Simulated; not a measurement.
Entries from a set of simulations; values are calculated unless marked as measured.

```
NiSn: parallel and opposed starts
1.0
     4.04800    0.00000    0.00000
    -2.02400    3.50567    0.00000
     0.00000    0.00000    5.12300
Ni Sn
2 2
Direct
  0.00000 0.00000 0.00000
  0.00000 0.00000 0.50000
  0.33333 0.66667 0.25000
  0.66667 0.33333 0.75000
# method: PBEsol; plane-wave spin-polarised DFT, collinear, default PAW files, self-consistent single point (and 1 further level or step)
# program: unnamed code
# settings of one run: cutoff 420 eV, 10×10×8 k-mesh, Fermi-Dirac occupations, smearing width 0.1 eV, search for lower states off, start orbitals atoms
# cost: 2 runs, 33 s in all on 2 threads of Arm Neoverse V2, shared host (the runs of this entry)
# notes: The program’s warnings: seeded moment not kept. Functional: PBEsol. The cell is a database entry; whether it is the phase that this substance takes at low temperature was not checked, so the results belong to this structure alone. The program’s own search for lower states was off in the run that this rests on.
# lowest state found: non-magnetic
# starts that kept a moment: 0 of 2
```

[Logs and program files are shortened in this print: banners, set-up blocks, solver, clock and traceback lines can be left out without a mark of their own.]

[Logs are printed without paths, hosts, clocks, repeated set-up lines and the standing remarks that a program may print on its own settings, such as how far it seeks lower states.]

[Hosts, paths, dates, database ids (printed as entryN), source tags and the programs' standing remarks are cut or masked in the printed files.]

[Where a cell is said to come from a database of computed structures, the database is the Materials Project.]
